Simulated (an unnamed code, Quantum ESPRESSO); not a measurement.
**LuPd3 (Pm-3m): electron–phonon coupling with Quantum ESPRESSO**

Wanted: phonons, linewidths and couplings of LuPd3 (Pm-3m) from a second program.

Main program and level: the unnamed code and Quantum ESPRESSO 7.5; DFT PBEsol, scalar-relativistic, plane waves, PAW, in the first sound run; inputs show where later runs differ.

In doubt: a PseudoDojo file used here is known to give poor structures and forces (step 3), which bears on pressures, cells, forces and phonons.

**1. The structure**

Symmetry: Pm-3m, No. 221, cubic system. Conventional cell: a = 4.029 Å, b = 4.029 Å, c = 4.029 Å, α = 90.00°, β = 90.00°, γ = 90.00°. Nearest to Lu lie 12 Pd at 2.85 Å. Pd has 4 Lu at 2.85 Å and 8 Pd at 2.85 Å nearest. Farther neighbours are not listed.

**2. Relaxation**

The structure is brought to rest under this functional.

Input file input.yaml:

```yaml
crystal:
  lattice:
    - [4.029, 0.0, 0.0]
    - [0.0, 4.029, 0.0]
    - [0.0, 0.0, 4.029]
  atoms:
    - { symbol: Lu, position: [0.0, 0.0, 0.0] }
    - { symbol: Pd, position: [0.0, 0.5, 0.5] }
    - { symbol: Pd, position: [0.5, 0.0, 0.5] }
    - { symbol: Pd, position: [0.5, 0.5, 0.0] }
kpoints:
  mp_grid: { grid: [8, 8, 8] }
hamiltonian:
  xc: pbesol
scf:
  occupations: { method: gaussian, width: 0.1 }
output:
  forces: true
  stress: true
  eigenvalues: true
relax:
  adjacent_minimum: "off"
  f_tol: 0.005
  max_steps: 80
  cell: { stress_tol: 0.05 }
```

Launch:

```console
dft run input.yaml --threads 8 --pin off --max-ram 16384MiB --backend cpu --events-out ev --progress --plain --runs-dir out
```

Numbers of over 12 decimals in the logs are rounded to 6 here.

The log of the run:

```text
[the first part of the log is left out]
  E_aug_tail   = 0.000560  (compensation charges beyond the density's cutoff)
  E_ewald      = -12967.627560
  E_core_change = 2.099740  (= ΣΔE_core)
  E_smearing   = -0.011082  (= −TS)
  E_closure    = 0.000000  (closes the sum)
  Σ components = -35335.006632   (vs F -35335.006632, Δ=0.00e0)
--- Forces (eV/Å), atoms counted from 1 ---
  atom   1  Lu    -0.00000000     0.00000000     0.00000000
  atom   2  Pd    -0.00000000    -0.00000000     0.00000000
  atom   3  Pd    -0.00000000     0.00000000     0.00000000
  atom   4  Pd    -0.00000000     0.00000000     0.00000000
  max |Σ_I F_I| component: 3.62e-29 eV/Å
--- Stress (GPa, compression-positive) ---
       -0.029828      -0.000000      -0.000000
       -0.000000      -0.029828      -0.000000
       -0.000000      -0.000000      -0.029828
  P = ⅓ Tr σ = -0.0298 GPa (-0.298 kbar)
--- Band table (eV; the first three rows and the last of 35) ---
  k-point 0: bands = ["-64.3727", "-64.3369", "-64.3369", "-35.5454", "-30.2196", "-30.2196", "-30.2196", "-30.1376", "-30.1376", "-30.1376", "-29.9720", "-29.9720", "-29.9720", "-6.2962", "-6.2962", "-6.2962", "12.5913", "14.6200", "14.6200", "14.7259", "15.0400", "15.0400", "15.0400", "15.6755", "15.6755", "15.6755", "15.6878", "15.6878", "15.6878", "15.6921", "17.2461", "17.2461", "17.2461", "18.5904", "18.5904", "19.1562", "19.6053", "19.6053", "19.6053", "23.1118", "23.1118", "23.1118", "23.6855", "23.6855", "26.2765", "26.2765", "26.2765", "30.8201"]
  k-point 1: bands = ["-64.3715", "-64.3381", "-64.3369", "-35.5456", "-30.2157", "-30.2157", "-30.2133", "-30.1388", "-30.1388", "-30.1379", "-29.9783", "-29.9748", "-29.9748", "-6.3100", "-6.2978", "-6.2978", "12.7929", "14.7083", "14.7469", "14.8243", "15.0884", "15.1394", "15.1394", "15.6702", "15.6702", "15.6746", "15.6941", "15.6941", "15.6986", "15.7056", "17.1648", "17.3089", "17.3089", "18.4884", "18.6067", "19.0511", "19.2674", "19.2674", "19.6056", "21.9030", "23.1096", "23.1096", "23.5714", "24.2694", "26.2252", "26.3626", "26.3626", "30.0535"]
  k-point 2: bands = ["-64.3681", "-64.3414", "-64.3368", "-35.5461", "-30.2049", "-30.2049", "-30.1964", "-30.1425", "-30.1425", "-30.1386", "-29.9952", "-29.9818", "-29.9818", "-6.3432", "-6.3016", "-6.3016", "13.3662", "14.9141", "15.0851", "15.0938", "15.2101", "15.4036", "15.4036", "15.6591", "15.6591", "15.6758", "15.7392", "15.7404", "15.7404", "15.7601", "16.9417", "17.4515", "17.4515", "18.2158", "18.5373", "18.5373", "18.6112", "18.7829", "19.6064", "20.2227", "22.8236", "22.8236", "23.2830", "24.4456", "26.1094", "26.9539", "26.9539", "29.0320"]
  k-point 34: bands = ["-64.3487", "-64.3487", "-64.3487", "-35.5423", "-30.2421", "-30.2421", "-30.2421", "-30.1932", "-30.0678", "-30.0678", "-30.0678", "-29.9404", "-29.9404", "-6.3445", "-6.3445", "-6.3445", "14.6852", "14.7770", "14.7770", "14.7770", "15.6631", "15.6793", "15.6793", "15.6793", "15.6909", "15.6909", "15.6909", "16.6551", "16.6551", "16.6551", "17.3654", "17.3654", "17.3654", "17.6103", "17.6103", "19.2706", "19.2706", "19.2706", "20.3668", "21.1219", "21.1219", "21.1219", "22.6110", "22.6110", "22.6110", "25.9361", "25.9361", "28.1960"]
--- Relaxed structure (3 steps of the walk, 2 accepted, 1 SCFs on fresh bases) ---
  F+E_penalty+E_count = -35335.00663230 eV   max|allowed force component| = 1.095e-29 eV/Å   (the final SCF, on the basis selected at the relaxed cell)
  cell:  # Å, volume = 64.8560 Å³
    - [4.017755, 0, 0]
    - [0, 4.017755, 0.0]
    - [0, 0, 4.017755]
  atoms:
    - { symbol: Lu, position: [0, 0, 0] }
    - { symbol: Pd, position: [0, 0.5, 0.5] }
    - { symbol: Pd, position: [0.5, 0, 0.5] }
    - { symbol: Pd, position: [0.5, 0.5, 0] }
```

Wall time 5.8 s (8 threads of Arm Neoverse V1, shared host); peak memory 0.52 GiB; 40 s of CPU time.

Relaxation path:

| step | energy less that of the first step (eV) | largest force component (eV/Å) | pressure (GPa) | volume (Å³) |
| --- | --- | --- | --- | --- |
| 1 | 0.0000 | 0.0000 | -1.32 | 65.40 |
| 2 | 0.0019 | 0.0000 | 1.97 | 64.06 |
| 3 | -0.0025 | 0.0000 | -0.03 | 64.86 |
| 4 | -0.0023 | 0.0000 | -0.03 | 64.86 |

The log counts 1 steps on a newly chosen plane-wave basis, not all of them marked here; energy and pressure can jump at such steps. Relaxation step 2 was tried and not accepted.

| conventional cell, symmetrised | before | after | change |
| --- | --- | --- | --- |
| a (Å) | 4.029 | 4.018 | -0.3 % |
| b (Å) | 4.029 | 4.018 | -0.3 % |
| c (Å) | 4.029 | 4.018 | -0.3 % |
| volume (Å³/atom) | 16.35 | 16.21 | -0.8 % |

Final coordinates:

```xyz
4
Lattice="4.0178 0.0000 0.0000 0.0000 4.0178 0.0000 0.0000 0.0000 4.0178" Properties=species:S:1:pos:R:3 pbc="T T T"
Lu    0.0000    0.0000    0.0000
Pd    0.0000    2.0089    2.0089
Pd    2.0089    0.0000    2.0089
Pd    2.0089    2.0089    0.0000
```

Numbers from this step:

```yaml
pressure: -0.02983 GPa
volume_per_atom: 16.21 Å³
metallic_on_mesh: yes
gap_on_the_k_mesh: 0 eV
```

The largest force is now zero by symmetry and the largest stress component 0.030 GPa, small enough for phonons.

**3. Matrix elements on the k mesh: PseudoDojo files, cutoff 1360.57 eV, Fermi–Dirac smearing of 0.1 eV**

The exported deformation potentials allow the same Gaussian double-delta sums that other programs print.

This step: DFT PBEsol, scalar-relativistic, plane waves, PseudoDojo norm-conserving pseudopotentials (unnamed code).

Input file input.yaml:

```yaml
crystal:
  lattice:
    - [4.0177553153, 0.0, 0.0]
    - [0.0, 4.0177553153, 0.0]
    - [0.0, 0.0, 4.0177553153]
  atoms:
    - { symbol: Lu, position: [0.0, 0.0, 0.0] }
    - { symbol: Pd, position: [0.0, 0.5, 0.5] }
    - { symbol: Pd, position: [0.5, 0.0, 0.5] }
    - { symbol: Pd, position: [0.5, 0.5, 0.0] }
kpoints:
  mp_grid: { grid: [6, 6, 6] }
hamiltonian:
  xc: pbesol
  pseudopotentials: { kind: nc, accuracy: standard }
scf:
  occupations: { method: fermi_dirac, width: 0.1 }
  n_extra_bands: 22
output:
  eigenvalues: true
basis:
  ecutwfc: 1360.569
phonons:
  method: dfpt
  qmesh: [2, 2, 2]
  temperatures: { t_max: 1000, t_step: 50 }
  qpath:
    path:
      - [[0.0, 0.0, 0.0], [0.0, 0.5, 0.0], [0.5, 0.5, 0.0], [0.0, 0.0, 0.0], [0.5, 0.5, 0.5], [0.0, 0.5, 0.0]]
      - [[0.5, 0.5, 0.5], [0.5, 0.5, 0.0]]
    npoints: 10
  electron_phonon_deformation_potentials: { window_half_width: 2.5 }
```

The log of the run:

```text
Warning: basis.ecutwfc = 1360.569 eV is below the records' recommended 1360.569312 eV, and the density's cutoff is lower with it unless basis.ecutrho_ratio is high enough to keep the records' density cutoff: compare with a run at a higher cutoff
[...]
Crystal: 4 atoms, lattice volume = 64.856 Å³
Basis set: ecut = 1360.569 eV, 7441 PW (Γ), exchange–correlation on 100×100×100 points (8 copies of the dense FFT grid, shifted against one another)
Bands: 62, of which v1, the nominal top of the filled ones, is band 40 counted from 1 (39 counted from 0)
Symmetry: 48 space group operations
k-points: 20 of 216
[...]
SCF iter   1: F=—  HF=-17747.572449 eV  |F-HF|=—  |Δ(HF+E_count)|=         —  Δρ=4.53e-1  dr2=2.38e2  ethr=3.10e-3  ⟨swp⟩=9.2  Hψ=6970  notcnv=0  defer=45
[...]
SCF iter  16: F=-17719.414851 eV  HF=-17719.414851 eV  |F-HF|=7.28e-12  |Δ(HF+E_count)|=  7.28e-12  Δρ=1.02e-7  dr2=5.43e-12  ethr=1.00e-12  ⟨swp⟩=17.7  Hψ=11518  notcnv=0
SCF 1 converged in 16 iterations: F = -17719.414851 eV  dr2 = 5.43e-12
phonons: the bands overlap, so this run is a metal and interpolates without the dipole-dipole term. If the crystal is really an insulator or semiconductor, its LO-TO splitting is missing
NSCF: frozen V_eff on 20 k-points
[...]
DFPT response loops at q = (0, 0, 0) (fractional): preconditioner auto → Kerker (q_TF=auto, 2.819 Å⁻¹) (partly filled bands, converged f_vac=0.000); β = 1.00, the filter's whole step (`scf.mixing.beta` (0.50) is not read by the response loops under this deck's `scf.mixing.preconditioner`; to damp them name `kerker` or `kerker_dos`, under which they read `scf.mixing.beta`, and type it under 1.00, their step now; both keys bind the ground state too); Anderson in place of MSR1; while a model of the screening serves, it and β = 1 on shorter waves in the place of filter and β
[...]
SCF converged after 16 iterations
Free energy (F): -17719.414851 eV
[...]
Internal energy: -17719.318790 eV  (E = F + TS)
E sigma→0 (E₀):  -17719.366821 eV
Entropy (-TS):   -0.096061 eV (-24.015 meV/atom)
Fermi energy:    19.951094 eV
[...]
--- Band table (eV; the first three rows and the last of 20) ---
  k-point 0: bands = [... 36 lower, 20.0125, 20.0125, 20.0125, 23.5398, 23.5398, 23.5398, 24.1072, 24.1072, ... 18 higher]
  k-point 1: bands = [... 36 lower, 19.4546, 19.4546, 20.0130, 21.7726, 23.4842, 23.4842, 23.9118, 24.8143, ... 18 higher]
  k-point 2: bands = [... 36 lower, 18.8271, 19.1420, 19.5969, 20.0140, 22.9412, 22.9412, 23.4973, 24.8042, ... 18 higher]
  k-point 19: bands = [... 36 lower, 19.6785, 19.6785, 20.7929, 21.5462, 21.5462, 21.5462, 23.0289, 23.0289, ... 18 higher]
--- Phonons (Γ-DFPT): 3 representative perturbations + reference (Σ response iterations 16) ---
  ASR residual: 3.049e-4 → 0.000e0 eV/Å²; symmetrization residual: 5.705e-7 eV/Å²
  ASR residual per site (eV/Å²): 2.47e-4 3.05e-4 3.05e-4 3.05e-4
  Γ frequencies (cm⁻¹): 0.00 0.00 0.00 116.00 116.00 116.00 142.01 142.01 142.01 184.40 184.40 184.40
--- Phonons (arbitrary-q DFPT): 4 irreducible q on the 2×2×2 mesh ---
  q = [0.0000, 0.0000, 0.0000] (star 1, of the zone-centre solve; hermiticity 1.50e-7, symmetrization 9.03e-14): -0.00 -0.00 -0.00 116.00 116.00 116.00 142.01 142.01 142.01 184.40 184.40 184.40
  q = [0.0000, 0.0000, -0.5000] (star 3, 7 solved perturbations in 208 linear systems a pass and spin channel, the states on 40 of 216 k-point pairs; hermiticity 9.57e-8, symmetrization 4.37e-12): 84.18 84.18 101.52 101.52 123.63 135.52 139.70 148.24 150.71 150.71 165.71 165.71
[...]
sum rule: each row above includes the acoustic sum rule's correction from the zone centre's row sums; it moved no ω² by more than (0.88 cm⁻¹)²
  mesh force constants: q→R imaginary residual 1.54e-17; ASR residual 3.049e-4 → 0.000e0 eV/Å²; symmetrization residual 7.994e-15 eV/Å²
  interpolated dispersion: 62 rows × 12 modes
  density of states and harmonic sums: on the 16×16×16 q-mesh, interpolated from the force constants of a 2×2×2 supercell (no non-analytic term)
  largest difference from the sums on the solved wave vectors: F 9.16e-2 eV, S 1.24e-4 and C_V 3.23e-5 eV/K
  zero-point energy: 0.094652 eV/cell   skipped modes (ω ≤ 0): 3   left out of the sums: 6.10e-5 of the cell's modes: C_V's classical limit lies that fraction below 3 k_B per atom; for a crystal, a wire or a layer, F and S can be off by more, and a phonons.interpolated_qmesh denser along its periods is the remedy for the sampling
Electron–phonon deformation potentials of 4 wavevectors written to <dir>
```

Elapsed: 5.2 min, on 8 threads; peak memory 4.5 GiB.

Numbers from this step:

```yaml
zero_point_energy: 0.09465 eV/cell
share_of_imaginary_modes_in_the_plain_interpolation_between_solved_wavevectors: 0
highest_frequency_solved_or_plainly_interpolated: 195.1 cm⁻¹
debye_temperature_second_moment: 245 K
```

Allen's double-delta sum on the run's k mesh, delta = exp(-(x/sigma)^2)/(sigma sqrt(pi)); at the zone centre the sum is no linewidth. Double-delta sums, the first 40 of 48 rows:

| q1 | q2 | q3 | star | mode | omega (meV) | lambda_q, sigma 0.05 eV | lambda_q, sigma 0.1 eV | lambda_q, sigma 0.2 eV | lambda_q, sigma 0.3 eV | lambda_q, sigma 0.4 eV | half width at sigma 0.2 (meV) | <D²> at sigma 0.2 ((eV/Å)²) | nesting at sigma 0.2 (1/eV²) |
| --- | --- | --- | --- | --- | --- | --- | --- | --- | --- | --- | --- | --- | --- |
| 0 | 0 | 0 | 1 | 1 | -3.06e-7 | - | - | - | - | - | 9.94e-7 | 9.19e-6 | 4.07 |
| 0 | 0 | 0 | 1 | 2 | -2.17e-7 | - | - | - | - | - | 9.94e-7 | 9.19e-6 | 4.07 |
| 0 | 0 | 0 | 1 | 3 | -1.95e-7 | - | - | - | - | - | 9.94e-7 | 9.19e-6 | 4.07 |
| 0 | 0 | 0 | 1 | 4 | 14.38 | 4.32e-14 | 6.76e-6 | 2.56e-4 | 3.60e-4 | 4.86e-4 | 2.62e-4 | 0.002426 | 4.07 |
| 0 | 0 | 0 | 1 | 5 | 14.38 | 4.32e-14 | 6.76e-6 | 2.56e-4 | 3.60e-4 | 4.86e-4 | 2.62e-4 | 0.002426 | 4.07 |
| 0 | 0 | 0 | 1 | 6 | 14.38 | 4.32e-14 | 6.76e-6 | 2.56e-4 | 3.60e-4 | 4.86e-4 | 2.62e-4 | 0.002426 | 4.07 |
| 0 | 0 | 0 | 1 | 7 | 17.61 | 1.92e-12 | 2.89e-4 | 0.01147 | 0.01674 | 0.01741 | 0.01762 | 0.1629 | 4.07 |
| 0 | 0 | 0 | 1 | 8 | 17.61 | 1.92e-12 | 2.89e-4 | 0.01147 | 0.01674 | 0.01741 | 0.01762 | 0.1629 | 4.07 |
| 0 | 0 | 0 | 1 | 9 | 17.61 | 1.92e-12 | 2.89e-4 | 0.01147 | 0.01674 | 0.01741 | 0.01762 | 0.1629 | 4.07 |
| 0 | 0 | 0 | 1 | 10 | 22.86 | 1.37e-15 | 8.26e-7 | 5.89e-5 | 1.59e-4 | 2.90e-4 | 1.52e-4 | 0.001411 | 4.07 |
| 0 | 0 | 0 | 1 | 11 | 22.86 | 1.37e-15 | 8.26e-7 | 5.89e-5 | 1.59e-4 | 2.90e-4 | 1.52e-4 | 0.001411 | 4.07 |
| 0 | 0 | 0 | 1 | 12 | 22.86 | 1.37e-15 | 8.26e-7 | 5.89e-5 | 1.59e-4 | 2.90e-4 | 1.52e-4 | 0.001411 | 4.07 |
| 0 | 0 | -0.5 | 3 | 1 | 10.44 | 0.03033 | 0.03648 | 0.02798 | 0.02435 | 0.02128 | 0.0151 | 0.1976 | 2.876 |
| 0 | 0 | -0.5 | 3 | 2 | 10.44 | 0.03033 | 0.03648 | 0.02798 | 0.02435 | 0.02128 | 0.0151 | 0.1976 | 2.876 |
| 0 | 0 | -0.5 | 3 | 3 | 12.59 | 0.00214 | 0.004951 | 0.008992 | 0.007915 | 0.006939 | 0.007059 | 0.09236 | 2.876 |
| 0 | 0 | -0.5 | 3 | 4 | 12.59 | 0.00214 | 0.004951 | 0.008992 | 0.007915 | 0.006939 | 0.007059 | 0.09236 | 2.876 |
| 0 | 0 | -0.5 | 3 | 5 | 15.33 | 0.03121 | 0.05041 | 0.03377 | 0.02764 | 0.02838 | 0.03932 | 0.5145 | 2.876 |
| 0 | 0 | -0.5 | 3 | 6 | 16.8 | 0.05196 | 0.09132 | 0.07354 | 0.05358 | 0.04134 | 0.1029 | 1.346 | 2.876 |
| 0 | 0 | -0.5 | 3 | 7 | 17.32 | 0.08878 | 0.1086 | 0.05808 | 0.03665 | 0.02635 | 0.08634 | 1.13 | 2.876 |
| 0 | 0 | -0.5 | 3 | 8 | 18.38 | 0.01118 | 0.01339 | 0.01237 | 0.01172 | 0.01035 | 0.02071 | 0.271 | 2.876 |
| 0 | 0 | -0.5 | 3 | 9 | 18.69 | 0.00859 | 0.01185 | 0.01192 | 0.01006 | 0.00873 | 0.02062 | 0.2698 | 2.876 |
| 0 | 0 | -0.5 | 3 | 10 | 18.69 | 0.00859 | 0.01185 | 0.01192 | 0.01006 | 0.00873 | 0.02062 | 0.2698 | 2.876 |
| 0 | 0 | -0.5 | 3 | 11 | 20.55 | 0.01059 | 0.01294 | 0.009673 | 0.007614 | 0.007355 | 0.02023 | 0.2647 | 2.876 |
| 0 | 0 | -0.5 | 3 | 12 | 20.55 | 0.01059 | 0.01294 | 0.009673 | 0.007614 | 0.007355 | 0.02023 | 0.2647 | 2.876 |
| 0 | -0.5 | -0.5 | 3 | 1 | 11.05 | 0.07366 | 0.02055 | 0.01481 | 0.01681 | 0.0166 | 0.008954 | 0.1192 | 2.827 |
| 0 | -0.5 | -0.5 | 3 | 2 | 11.05 | 0.07366 | 0.02055 | 0.01481 | 0.01681 | 0.0166 | 0.008954 | 0.1192 | 2.827 |
| 0 | -0.5 | -0.5 | 3 | 3 | 11.58 | 0.01324 | 0.07265 | 0.04551 | 0.04059 | 0.04048 | 0.03023 | 0.4024 | 2.827 |
| 0 | -0.5 | -0.5 | 3 | 4 | 13.12 | 7.51e-4 | 0.007075 | 0.02305 | 0.022 | 0.01834 | 0.01966 | 0.2618 | 2.827 |
| 0 | -0.5 | -0.5 | 3 | 5 | 13.81 | 2.28e-10 | 6.22e-6 | 1.96e-4 | 6.12e-4 | 0.001184 | 1.85e-4 | 0.00246 | 2.827 |
| 0 | -0.5 | -0.5 | 3 | 6 | 16.72 | 0.2698 | 0.1006 | 0.05289 | 0.03935 | 0.03142 | 0.07331 | 0.9759 | 2.827 |
| 0 | -0.5 | -0.5 | 3 | 7 | 16.72 | 0.2698 | 0.1006 | 0.05289 | 0.03935 | 0.03142 | 0.07331 | 0.9759 | 2.827 |
| 0 | -0.5 | -0.5 | 3 | 8 | 16.76 | 3.58e-13 | 8.79e-5 | 0.004956 | 0.007636 | 0.00782 | 0.006896 | 0.09182 | 2.827 |
| 0 | -0.5 | -0.5 | 3 | 9 | 19.78 | 0.005678 | 0.004661 | 0.005192 | 0.005947 | 0.005935 | 0.01007 | 0.134 | 2.827 |
| 0 | -0.5 | -0.5 | 3 | 10 | 19.78 | 0.005678 | 0.004661 | 0.005192 | 0.005947 | 0.005935 | 0.01007 | 0.134 | 2.827 |
| 0 | -0.5 | -0.5 | 3 | 11 | 20.8 | 0.2373 | 0.099 | 0.04487 | 0.02717 | 0.02044 | 0.09618 | 1.281 | 2.827 |
| 0 | -0.5 | -0.5 | 3 | 12 | 21.26 | 0.108 | 0.05983 | 0.03359 | 0.02213 | 0.01731 | 0.07522 | 1.001 | 2.827 |
| -0.5 | -0.5 | -0.5 | 1 | 1 | 9.402 | 0.02802 | 0.0325 | 0.01574 | 0.01077 | 0.009326 | 0.006896 | 0.09869 | 2.63 |
| -0.5 | -0.5 | -0.5 | 1 | 2 | 9.402 | 0.02802 | 0.0325 | 0.01574 | 0.01077 | 0.009326 | 0.006896 | 0.09869 | 2.63 |
| -0.5 | -0.5 | -0.5 | 1 | 3 | 9.402 | 0.02802 | 0.0325 | 0.01574 | 0.01077 | 0.009326 | 0.006896 | 0.09869 | 2.63 |
| -0.5 | -0.5 | -0.5 | 1 | 4 | 11.38 | 0.003428 | 0.004625 | 0.01522 | 0.02598 | 0.03286 | 0.009775 | 0.1399 | 2.63 |

Mean over the q mesh without its centre; few wavevectors enter, so none of the widths can be taken as converged. Table of coupling constant λ, lambda by Gaussian width:

| Gaussian width (eV) | coupling constant λ, lambda |
| --- | --- |
| 0.050 | 0.595 |
| 0.100 | 0.404 |
| 0.200 | 0.287 |
| 0.300 | 0.237 |
| 0.400 | 0.209 |

Among the solved wavevectors the lowest mode, translations apart, is 75.8 cm⁻¹, so these are real on this k mesh.

(Continued in part 2 of 2.)

[Logs are printed without paths, hosts, clocks, repeated set-up lines and the standing remarks that a program may print on its own settings, such as how far it seeks lower states.]

[Hosts, paths, dates, database ids (printed as entryN), source tags and the programs' standing remarks are cut or masked in the printed files.]
